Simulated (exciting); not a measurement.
Consider KClO3, space group R3m.

```xyz
5
Lattice="2.9120 1.6812 3.0349 -2.9120 1.6812 3.0349 0.0000 -3.3625 3.0349" Properties=species:S:1:pos:R:3 pbc="T T T"
K     0.0000    0.0000    8.9359
Cl    0.0000    0.0000    4.4534
O     0.0000   -1.3992    5.0208
O    -1.2117    0.6996    5.0208
O     1.2117    0.6996    5.0208
```

Absorber: atom 2, with nearest neighbours 3 O at 1.51 Å (site symmetry 3m). Method: exciting, all-electron LAPW+lo, PBEsol, exchange and screened direct term (singlet BSE), 3×3×3 shifted k points, 36 conduction bands, |G+q| up to 3 bohr⁻¹, full RPA screening with nempty = 65, Lorentzian half width 0.45 eV.

Question: What does the Cl K spectrum look like, and is there a bound core exciton?

Bound core exciton? Yes on this mesh: the first bright state (over 5 % of the brightest) lies at -5.68 eV from the Kohn–Sham onset. Maxima (height): -5.6 eV (1.00) and 6.8 eV (0.20).

Energy from the Kohn–Sham onset, core level to the lowest empty state found on the meshes used; Im ε in relative units:

```csv
E (eV),Im ε
-9.0,0.02
-8.5,0.03
-8.0,0.04
-7.5,0.06
-7.0,0.11
-6.5,0.24
-6.0,0.65
-5.5,0.90
-5.0,0.54
-4.5,0.31
-4.0,0.13
-3.5,0.07
-3.0,0.05
-2.5,0.04
-2.0,0.03
-1.5,0.05
-1.0,0.05
-0.5,0.04
0.0,0.04
0.5,0.05
1.0,0.04
1.5,0.05
2.0,0.07
2.5,0.06
3.0,0.06
3.5,0.05
4.0,0.04
4.5,0.05
5.0,0.06
5.5,0.10
6.0,0.14
6.5,0.19
7.0,0.19
7.5,0.15
8.0,0.11
8.5,0.09
9.0,0.09
9.5,0.08
10.0,0.07
10.5,0.06
11.0,0.06
11.5,0.07
12.0,0.06
12.5,0.06
13.0,0.06
13.5,0.05
14.0,0.04
14.5,0.04
15.0,0.03
15.5,0.04
16.0,0.03
16.5,0.03
17.0,0.03
17.5,0.03
18.0,0.03
18.5,0.02
19.0,0.02
```

With 27 k points the binding energies are rough, and fine structure above the first lines is partly noise of the mesh. Exchange and the short-range direct term aren't converged in the kernel cutoff. The zero comes from the shifted mesh, which comes near the band minimum without meeting it. The structure is a Materials Project entry, computed there, and may be a hypothetical form.

Measured cost of this study's runs, whether or not they are used above (exciting, PBEsol, LAPW, KClO3, 5 atoms, k-mesh 3×3×3), on shared hosts:

| run | empty bands | hardware | runs | wall time |
| --- | --- | --- | --- | --- |
| SCF | – | 2 MPI ranks of Arm Neoverse V1 | 2 | 4.5 to 4.9 min each |
| core-level BSE | 36 | 2 MPI ranks of Arm Neoverse V1 | 1 | 21 min |
| independent-particle core spectrum, from stored matrix elements | 36 | 2 threads of Arm Neoverse V1 | 1 | 1.5 s |
| core-level BSE without the direct term, from stored matrix elements | 36 | 2 threads of Arm Neoverse V1 | 1 | 9 s |

Each time is that of one step. Some steps read the files of earlier runs, which need not all be listed here.

[Banner, clock and machine lines of the logs are left out without a mark of their own.]

[Logs are printed without paths, hosts, clocks, repeated set-up lines and the standing remarks that a program may print on its own settings, such as how far it seeks lower states.]

[Hosts, paths, dates, database ids (printed as entryN), source tags and the programs' standing remarks are cut or masked in the printed files.]
